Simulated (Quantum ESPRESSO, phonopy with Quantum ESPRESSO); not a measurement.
# BP (F-43m): phonons against volume, part 6 of 9

Wanted: mode Grüneisen parameters of BP and a free-energy fit over volumes.

Measurements to reproduce:
- volume expansion coefficient 9.6 1e-6/K near room temperature (given in “Thermal expansion coefficients of high thermal conducting BAs and BP materials (three times its linear coefficient)”, 2019, arxiv:1906.04101)

Quantum ESPRESSO 7.5; DFT PBE, scalar-relativistic, plane waves, GBRV ultrasoft pseudopotentials.

So far. Step 5 (Born charges and dielectric tensor): The Born charges sum to zero within 0.0021 e; the rest is removed before use. Acoustic frequencies in this log differ from zero by the error of the sum rule, which ph.x does not impose. Step 6 (A displaced supercell): At this level the gap is 1.27 eV on the k-mesh of the self-consistent run, which can miss the band edges.

## 8. Lattice dynamics at this volume, V/V0 1

This step: DFT PBE, scalar-relativistic, plane waves, GBRV ultrasoft pseudopotentials (phonopy with Quantum ESPRESSO 4.10.0 / 7.5).

The job ended after 14 min (8 threads of Arm Neoverse V1, shared host; 1.8 h of CPU time).

Numbers from this step:

```
point group                              : -43m
highest frequency                        : 805.7 cm⁻¹
Debye temperature from the second moment : 1079 K
lowest frequency on the path             : 0 cm⁻¹
zero-point energy                        : 0.2004 eV/cell
Γ frequencies                            : 0, 0, 0, 800.3, 800.3, 800.3 cm⁻¹ (negative: imaginary)
```

Phonopy, LO-TO term from ph.x's tensors. Phonon branches along the path, in cm⁻¹:

| point | branch 1 | branch 2 | branch 3 | branch 4 | branch 5 | branch 6 |
| --- | --- | --- | --- | --- | --- | --- |
| Γ | 0 | 0 | 0 | 800 | 800 | 805 |
| halfway | 238 | 238 | 363 | 749 | 749 | 802 |
| X | 311 | 311 | 521 | 688 | 688 | 779 |
| halfway | 310 | 340 | 508 | 682 | 692 | 778 |
| U | 304 | 398 | 471 | 670 | 703 | 778 |
| jump to K | 304 | 398 | 471 | 670 | 703 | 778 |
| halfway | 213 | 269 | 369 | 754 | 764 | 783 |
| Γ | 0 | 0 | 0 | 800 | 800 | 805 |
| halfway | 177 | 177 | 347 | 776 | 776 | 787 |
| L | 226 | 226 | 500 | 753 | 753 | 753 |
| halfway | 282 | 345 | 474 | 694 | 728 | 775 |
| W | 351 | 400 | 446 | 677 | 692 | 774 |
| halfway | 331 | 345 | 495 | 683 | 690 | 776 |
| X | 311 | 311 | 521 | 688 | 688 | 779 |

The phonon branches as a text plot (rows in cm⁻¹):

```
    789 |**************************************      ************
    755 |    ***              ***            ********
    722 |       ***        *****                    *****
    688 |          ***********                        ***********
    655 |                 *
    621 |
    587 |
    554 |
    520 |          *****                                      ***
    487 |         *     ***                     *******      *
    453 |                  *                   *       ******
    420 |       **         *****             **          *
    386 |                ** **  *                      ** ***
    352 |     **       **                   *         *  *****
    319 |          ********   ** **                  * **    ****
    285 |    *  ***        ***  *          *          *
    252 |     **              **                  ****
    218 |                       *****          *****
    185 |  ***                           ** ***
    151 |                        ****      *
    117 |  **                      ***   **
     84 | *                          *  *
     50 |                            *  *
     17 |*                            **
         Γ           X  U|K            Γ         L        W     X
```

Harmonic. Thermo, by row:

| T (K) | F_vib (meV/atom) | S (J/mol-atom/K) | C_V (J/mol-atom/K) |
| --- | --- | --- | --- |
| 0 | 100.2 | 0 | 0 |
| 50 | 100.2 | 0.108 | 0.4 |
| 100 | 99.92 | 1.086 | 3.028 |
| 150 | 98.9 | 2.947 | 6.385 |
| 200 | 96.79 | 5.232 | 9.61 |
| 250 | 93.45 | 7.69 | 12.45 |
| 300 | 88.82 | 10.17 | 14.79 |
| 350 | 82.91 | 12.6 | 16.64 |
| 400 | 75.78 | 14.92 | 18.09 |
| 450 | 67.47 | 17.12 | 19.23 |
| 500 | 58.05 | 19.19 | 20.12 |
| 550 | 47.6 | 21.15 | 20.84 |
| 600 | 36.16 | 22.98 | 21.41 |
| 650 | 23.79 | 24.72 | 21.88 |
| 700 | 10.56 | 26.35 | 22.26 |
| 750 | -3.5 | 27.9 | 22.57 |
| 800 | -18.34 | 29.36 | 22.84 |
| 850 | -33.92 | 30.76 | 23.06 |
| 900 | -50.21 | 32.08 | 23.25 |
| 950 | -67.16 | 33.34 | 23.42 |
| 1000 | -84.76 | 34.55 | 23.56 |

The modes has structure finer than the step of the table below, so its rows give means over 25 cm⁻¹, whole bins alone (the curve runs from -10 to 840 cm⁻¹). Peaks (cm⁻¹: height): B 775.8: 0.0453; P 305.4: 0.0132, 460.4: 0.0137, 775.8: 0.00683.

Phonopy on the run's constants, 21x21x21 mesh, Gaussian sigma 6.1 cm⁻¹. The modes by wavenumber; means over each step; values in 1/cm⁻¹/cell:

| wavenumber (cm⁻¹) | B | P |
| --- | --- | --- |
| 25 | 4.8e-6 | 1.8e-5 |
| 50 | 3.4e-5 | 9.8e-5 |
| 75 | 1.0e-4 | 2.9e-4 |
| 100 | 1.4e-4 | 4.1e-4 |
| 125 | 2.6e-4 | 7.7e-4 |
| 150 | 4.0e-4 | 0.00121 |
| 175 | 6.2e-4 | 0.00196 |
| 200 | 9.7e-4 | 0.00317 |
| 225 | 0.00179 | 0.00613 |
| 250 | 0.00229 | 0.00825 |
| 275 | 0.00255 | 0.00993 |
| 300 | 0.00278 | 0.0120 |
| 325 | 0.00197 | 0.00954 |
| 350 | 0.00122 | 0.00645 |
| 375 | 0.00105 | 0.00593 |
| 400 | 9.2e-4 | 0.00554 |
| 425 | 5.7e-4 | 0.00435 |
| 450 | 7.1e-4 | 0.0110 |
| 475 | 4.8e-4 | 0.0103 |
| 500 | 9.9e-5 | 0.00336 |
| 525 | 5.9e-6 | 3.6e-4 |
| 550 | 0 | 6.2e-7 |
| 575 | 0 | 0 |
| 600 | 0 | 0 |
| 625 | 0 | 0 |
| 650 | 2.0e-4 | 7.1e-6 |
| 675 | 0.00973 | 7.2e-4 |
| 700 | 0.0165 | 0.00287 |
| 725 | 0.0170 | 0.00384 |
| 750 | 0.0154 | 0.00402 |
| 775 | 0.0327 | 0.00543 |
| 800 | 0.00926 | 0.00204 |
| 825 | 1.4e-4 | 4.1e-5 |

No LO-TO term. The modes at Γ (shares of kinetic energy by element, %):

| mode | frequency (cm⁻¹) | symmetry | B % | P % |
| --- | --- | --- | --- | --- |
| 1 | 0.0 | T2 | 26 | 74 |
| 2 | 0.0 | T2 | 26 | 74 |
| 3 | 0.0 | T2 | 26 | 74 |
| 4 | 800.3 | T2 | 74 | 26 |
| 5 | 800.3 | T2 | 74 | 26 |
| 6 | 800.3 | T2 | 74 | 26 |

Displacements in mode 6 (800.3 cm⁻¹), the largest set to 1:
```
B1   0.00  1.00 -0.31
P2   0.00 -0.35  0.11
```

No mode is imaginary beyond numerical noise along the path.

The time given is that of the 2 pw.x runs on displaced cells behind this step.

The supercell is 7.9 Å across at its narrowest and was not tested against a larger one: only its own wavevectors are exact, and acoustic branches between them, with the entropy at low temperature, can be off.

## 9. Ground state at this cell, V/V0 1.015

A tight ground state at this cell gives the energy of this member; its pressure is the stress at this cutoff, which can carry an offset from the finite basis.

This step: DFT PBE, scalar-relativistic, plane waves, GBRV ultrasoft pseudopotentials (Quantum ESPRESSO 7.5).

System of this step: BP. Symmetry: F-43m, No. 216, cubic system. The conventional cell has a = 4.569 Å, b = 4.569 Å, c = 4.569 Å, α = 90.00°, β = 90.00°, γ = 90.00°. Nearest to B lie 4 P at 1.98 Å. Nearest to P lie 4 B at 1.98 Å. Farther neighbours are not listed.

Input file scf.in:

```
 &control
    calculation='scf',
    prefix='x',
    outdir='./tmp',
    pseudo_dir='./pseudo',
    tprnfor=.true.,
    tstress=.true.,
 /
 &system
    ibrav=0,
    nat=2,
    ntyp=2,
    ecutwfc=40.0,
    ecutrho=240.0,
    occupations='fixed',
    nbnd=6,
 /
 &electrons
    conv_thr=1.0d-12,
    mixing_beta=0.7,
    electron_maxstep=100,
 /
ATOMIC_SPECIES
 B      10.8100  B.upf
 P      30.9738  P.upf
CELL_PARAMETERS angstrom
     0.000000000    2.284560389    2.284560389
     2.284560389    0.000000000    2.284560389
     2.284560389    2.284560389    0.000000000
ATOMIC_POSITIONS crystal
 B      0.000000000   0.000000000   0.000000000
 P      0.250000000   0.250000000   0.250000000
K_POINTS automatic
 12 12 12 0 0 0
```

Started as:

```sh
> OMP_NUM_THREADS=1 mpirun -n 8 pw.x -nk 8 -in scf.in > scf.out
```

The program printed:

```text
[banner, memory and clock lines left out]
Program PWSCF v.7.5

     Message from routine setup:
     using ibrav=0 with symmetry is DISCOURAGED, use correct ibrav instead

     G-vector sticks info

     bravais-lattice index     =            0
     lattice parameter (alat)  =       6.1054  a.u.
     unit-cell volume          =     160.9291 (a.u.)^3
     number of atoms/cell      =            2
     number of atomic types    =            2
     number of electrons       =         8.00
[...]
atom    2 type  2   force =     0.00000000    0.00000000    0.00000000

     Total force =     0.000000     Total SCF correction =     0.000000

     Computing stress (Cartesian axis) and pressure

          total   stress  (Ry/bohr**3)                   (kbar)     P=      -23.42
[...]
0.00000000  -0.00015922  -0.00000000            0.00      -23.42       -0.00
  -0.00000000  -0.00000000  -0.00015922           -0.00       -0.00      -23.42

     XML data file, charge density, pseudopotentials, collected wavefunctions
[key lines of the parts left out:]
!    total energy              =     -21.97330692 Ry
convergence has been achieved in  11 iterations
```

Wall time 2.1 s (8 MPI ranks); 16 s of CPU time.

At this level the gap is 1.28 eV on the k-mesh of the self-consistent run, which can miss the band edges.

## 10. Zone-centre response

In a polar crystal the Born charges and ε∞ give the long-range dipole term that a finite supercell misses. They are those of this k-mesh and were not tested on a denser one; where the gap is small they converge slowly, and the LO modes with them.

Input file ph.in:

```
phonons
 &inputph
    prefix='x',
    outdir='./tmp',
    fildyn='x.dyn',
    tr2_ph=1.0d-18,
    epsil=.true.,
 /
0.000000000 0.000000000 0.000000000
```

scf.in is that of step 9.

Started as:

```sh
> OMP_NUM_THREADS=1 mpirun -n 8 ph.x -nk 8 -in ph.in > ph.out
```

The program printed:

```text
[banner, memory and clock lines left out]
Program PHONON v.7.5

     ./tmp/x.save/

     IMPORTANT: XC functional enforced from input :
     Exchange-correlation= PBE
                           (   1   4   3   4   0   0   0)
     Any further DFT definition will be discarded
     Please, verify this is what you really want

     G-vector sticks info

     Reading collected, re-writing distributed wavefunctions in ./tmp/

     Number and degeneracy of irreps per q-point
       N         xq(1)         xq(2)         xq(3)   N irreps
[...]
freq (    1) =      -0.475172 [THz] =     -15.850045 [cm-1]
     freq (    2) =      -0.475172 [THz] =     -15.850045 [cm-1]
     freq (    3) =      -0.475172 [THz] =     -15.850045 [cm-1]
     freq (    4) =      23.611917 [THz] =     787.608781 [cm-1]
     freq (    5) =      23.611917 [THz] =     787.608781 [cm-1]
     freq (    6) =      23.611917 [THz] =     787.608781 [cm-1]
 **************************************************************************

     Mode symmetry, T_d (-43m)  point group:

     freq (   1-   3) =        -15.9  [cm-1]   --> T_2  G_15 P_4   I+R
     freq (   4-   6) =        787.6  [cm-1]   --> T_2  G_15 P_4   I+R
```

Wall time 18 s (8 MPI ranks).

The Born charges sum to zero within 0.0030 e; the rest is removed before use. Acoustic frequencies in this log differ from zero by the error of the sum rule, which ph.x does not impose.

## 11. Forces on a displaced cell

One atom (for the harmonic constants) or a pair of atoms (for the cubic ones) is moved by a few hundredths of an ångström; the forces on all atoms give a column of force constants. The threshold is tight because the forces are small.

System of this step: BP. The cell holds 54 atoms: 27 B and 27 P. Its edges and angles: a = 9.693 Å, b = 9.693 Å, c = 9.693 Å, α = 60.0°, β = 60.0°, γ = 60.0°. It derives from BP, repeated 3×3×3.

Input file disp-00001.in:

```
 &control
    calculation='scf',
    prefix='x',
    outdir='./tmp',
    pseudo_dir='./pseudo',
    tprnfor=.true.,
    disk_io='none',
 /
 &system
    ibrav=0,
    nat=54,
    ntyp=2,
    ecutwfc=40.0,
    ecutrho=240.0,
    occupations='fixed',
    nbnd=110,
 /
 &electrons
    conv_thr=1.0d-11,
    mixing_beta=0.7,
    electron_maxstep=100,
 /
ATOMIC_SPECIES
 B      10.8100  B.upf
 P      30.9738  P.upf
CELL_PARAMETERS angstrom
     0.000000000    6.853681167    6.853681167
     6.853681167    0.000000000    6.853681167
     6.853681167    6.853681167    0.000000000
ATOMIC_POSITIONS crystal
 B      0.002063436   0.000000000   0.000000000
 B      0.333333333   0.000000000   0.000000000
 B      0.666666667   0.000000000   0.000000000
 B      0.000000000   0.333333333   0.000000000
 B      0.333333333   0.333333333   0.000000000
 B      0.666666667   0.333333333   0.000000000
 B      0.000000000   0.666666667   0.000000000
 B      0.333333333   0.666666667   0.000000000
 B      0.666666667   0.666666667   0.000000000
 B      0.000000000   0.000000000   0.333333333
 B      0.333333333   0.000000000   0.333333333
 B      0.666666667   0.000000000   0.333333333
 B      0.000000000   0.333333333   0.333333333
 B      0.333333333   0.333333333   0.333333333
 B      0.666666667   0.333333333   0.333333333
 B      0.000000000   0.666666667   0.333333333
 B      0.333333333   0.666666667   0.333333333
 B      0.666666667   0.666666667   0.333333333
 B      0.000000000   0.000000000   0.666666667
 B      0.333333333   0.000000000   0.666666667
 B      0.666666667   0.000000000   0.666666667
 B      0.000000000   0.333333333   0.666666667
 B      0.333333333   0.333333333   0.666666667
 B      0.666666667   0.333333333   0.666666667
 B      0.000000000   0.666666667   0.666666667
 B      0.333333333   0.666666667   0.666666667
 B      0.666666667   0.666666667   0.666666667
 P      0.083333333   0.083333333   0.083333333
 P      0.416666667   0.083333333   0.083333333
 P      0.750000000   0.083333333   0.083333333
 P      0.083333333   0.416666667   0.083333333
 P      0.416666667   0.416666667   0.083333333
 P      0.750000000   0.416666667   0.083333333
 P      0.083333333   0.750000000   0.083333333
 P      0.416666667   0.750000000   0.083333333
 P      0.750000000   0.750000000   0.083333333
 P      0.083333333   0.083333333   0.416666667
 P      0.416666667   0.083333333   0.416666667
 P      0.750000000   0.083333333   0.416666667
 P      0.083333333   0.416666667   0.416666667
 P      0.416666667   0.416666667   0.416666667
 P      0.750000000   0.416666667   0.416666667
 P      0.083333333   0.750000000   0.416666667
 P      0.416666667   0.750000000   0.416666667
 P      0.750000000   0.750000000   0.416666667
 P      0.083333333   0.083333333   0.750000000
 P      0.416666667   0.083333333   0.750000000
 P      0.750000000   0.083333333   0.750000000
 P      0.083333333   0.416666667   0.750000000
 P      0.416666667   0.416666667   0.750000000
 P      0.750000000   0.416666667   0.750000000
 P      0.083333333   0.750000000   0.750000000
 P      0.416666667   0.750000000   0.750000000
 P      0.750000000   0.750000000   0.750000000
K_POINTS automatic
 3 3 3 0 0 0
```

Started as:

```sh
> OMP_NUM_THREADS=1 mpirun -n 4 pw.x -nk 4 -in disp-00001.in > disp-00001.out
```

The program printed:

```text
[banner, memory and clock lines left out]
Program PWSCF v.7.5

     Message from routine setup:
     using ibrav=0 with symmetry is DISCOURAGED, use correct ibrav instead

     G-vector sticks info

     bravais-lattice index     =            0
     lattice parameter (alat)  =      18.3163  a.u.
     unit-cell volume          =    4345.0851 (a.u.)^3
     number of atoms/cell      =           54
     number of atomic types    =            2
     number of electrons       =       216.00
[...]
atom    1 type  1   force =    -0.00037344   -0.01011451   -0.01011451
     atom    2 type  1   force =     0.00026797    0.00036122    0.00036122
     atom    3 type  1   force =    -0.00026509    0.00034557    0.00034557
[...]
atom   53 type  2   force =     0.00008070   -0.00001822   -0.00001822
     atom   54 type  2   force =    -0.00000004   -0.00002245   -0.00002245

     Total force =     0.016682     Total SCF correction =     0.000005
     Message from routine punch:
     Nothing written, as per user request (disk_io='none')
[key lines of the parts left out:]
!    total energy              =    -593.27755951 Ry
convergence has been achieved in  18 iterations
```

Run time: 12 min. Hardware: 4 MPI ranks.

## 12. Lattice dynamics at this volume, V/V0 1.015

This step: DFT PBE, scalar-relativistic, plane waves, GBRV ultrasoft pseudopotentials (phonopy with Quantum ESPRESSO 4.10.0 / 7.5).

It took 12 min on 8 threads; 1.6 h of CPU time.

No mode is imaginary beyond numerical noise along the path. The highest zone-centre mode (no LO–TO term) moved by -1.5 % for a volume change of +1.5 %.

The time given is that of the 2 pw.x runs on displaced cells behind this step.

## 13. Self-consistent run, V/V0 0.985

A tight ground state at this cell gives the energy of this member; its pressure is the stress at this cutoff, which can carry an offset from the finite basis.

This step: DFT PBE, scalar-relativistic, plane waves, GBRV ultrasoft pseudopotentials (Quantum ESPRESSO 7.5).

System of this step: BP. It takes space group F-43m (No. 216, cubic). The conventional cell has a = 4.524 Å, b = 4.524 Å, c = 4.524 Å, α = 90.00°, β = 90.00°, γ = 90.00°. Nearest to B lie 4 P at 1.96 Å. Nearest to P lie 4 B at 1.96 Å. Farther neighbours are not listed.

scf.in, as its differences from that of step 10:

```diff
@@ -26,5 +26,5 @@
 CELL_PARAMETERS angstrom
-     0.000000000    2.284560389    2.284560389
-     2.284560389    0.000000000    2.284560389
-     2.284560389    2.284560389    0.000000000
+     0.000000000    2.261826937    2.261826937
+     2.261826937    0.000000000    2.261826937
+     2.261826937    2.261826937    0.000000000
 ATOMIC_POSITIONS crystal
```

Started as:

```sh
> OMP_NUM_THREADS=1 mpirun -n 8 pw.x -nk 8 -in scf.in > scf.out
```

The program printed:

```text
[banner, memory and clock lines left out]
Program PWSCF v.7.5

     Message from routine setup:
     using ibrav=0 with symmetry is DISCOURAGED, use correct ibrav instead

     G-vector sticks info

     bravais-lattice index     =            0
     lattice parameter (alat)  =       6.0447  a.u.
     unit-cell volume          =     156.1726 (a.u.)^3
     number of atoms/cell      =            2
     number of atomic types    =            2
     number of electrons       =         8.00
[...]
atom    2 type  2   force =    -0.00000000   -0.00000000    0.00000000

     Total force =     0.000000     Total SCF correction =     0.000000

     Computing stress (Cartesian axis) and pressure

          total   stress  (Ry/bohr**3)                   (kbar)     P=       25.15
[...]
-0.00000000   0.00017098   0.00000000           -0.00       25.15        0.00
  -0.00000000   0.00000000   0.00017098           -0.00        0.00       25.15

     XML data file, charge density, pseudopotentials, collected wavefunctions
[key lines of the parts left out:]
!    total energy              =     -21.97329231 Ry
convergence has been achieved in  10 iterations
```

The job ended after 1.9 s (8 MPI ranks).

The run ends at a pressure of 2.51 GPa.

## 14. Born charges and dielectric tensor

In a polar crystal the Born charges and ε∞ give the long-range dipole term that a finite supercell misses. They are those of this k-mesh and were not tested on a denser one; where the gap is small they converge slowly, and the LO modes with them.

ph.in is that of step 10.

scf.in is that of step 13.

Started as:

```sh
> OMP_NUM_THREADS=1 mpirun -n 8 ph.x -nk 8 -in ph.in > ph.out
```

The program printed:

```text
[banner, memory and clock lines left out]
Program PHONON v.7.5

     ./tmp/x.save/

     IMPORTANT: XC functional enforced from input :
     Exchange-correlation= PBE
                           (   1   4   3   4   0   0   0)
     Any further DFT definition will be discarded
     Please, verify this is what you really want

     G-vector sticks info

     Reading collected, re-writing distributed wavefunctions in ./tmp/

     Number and degeneracy of irreps per q-point
       N         xq(1)         xq(2)         xq(3)   N irreps
[...]
freq (    1) =       0.640718 [THz] =      21.372062 [cm-1]
     freq (    2) =       0.640718 [THz] =      21.372062 [cm-1]
     freq (    3) =       0.640718 [THz] =      21.372062 [cm-1]
     freq (    4) =      24.365469 [THz] =     812.744572 [cm-1]
     freq (    5) =      24.365469 [THz] =     812.744572 [cm-1]
     freq (    6) =      24.365469 [THz] =     812.744572 [cm-1]
 **************************************************************************

     Mode symmetry, T_d (-43m)  point group:

     freq (   1-   3) =         21.4  [cm-1]   --> T_2  G_15 P_4   I+R
     freq (   4-   6) =        812.7  [cm-1]   --> T_2  G_15 P_4   I+R
```

It took 16 s on 8 MPI ranks.

ε∞:

```
9.17 0.00 0.00
0.00 9.17 0.00
0.00 0.00 9.17
```

The Born charges sum to zero within 0.0021 e; the rest is removed before use. Acoustic frequencies in this log differ from zero by the error of the sum rule, which ph.x does not impose.

(Part 6 of 9 ends here.)

[Logs are printed without paths, hosts, clocks, repeated set-up lines and the standing remarks that a program may print on its own settings, such as how far it seeks lower states.]

[Hosts, paths, dates, database ids (printed as entryN), source tags and the programs' standing remarks are cut or masked in the printed files.]

[A step with changed settings may run another functional than the one named; its input shows which.]

[Of the runs on displaced cells, only some may be shown.]
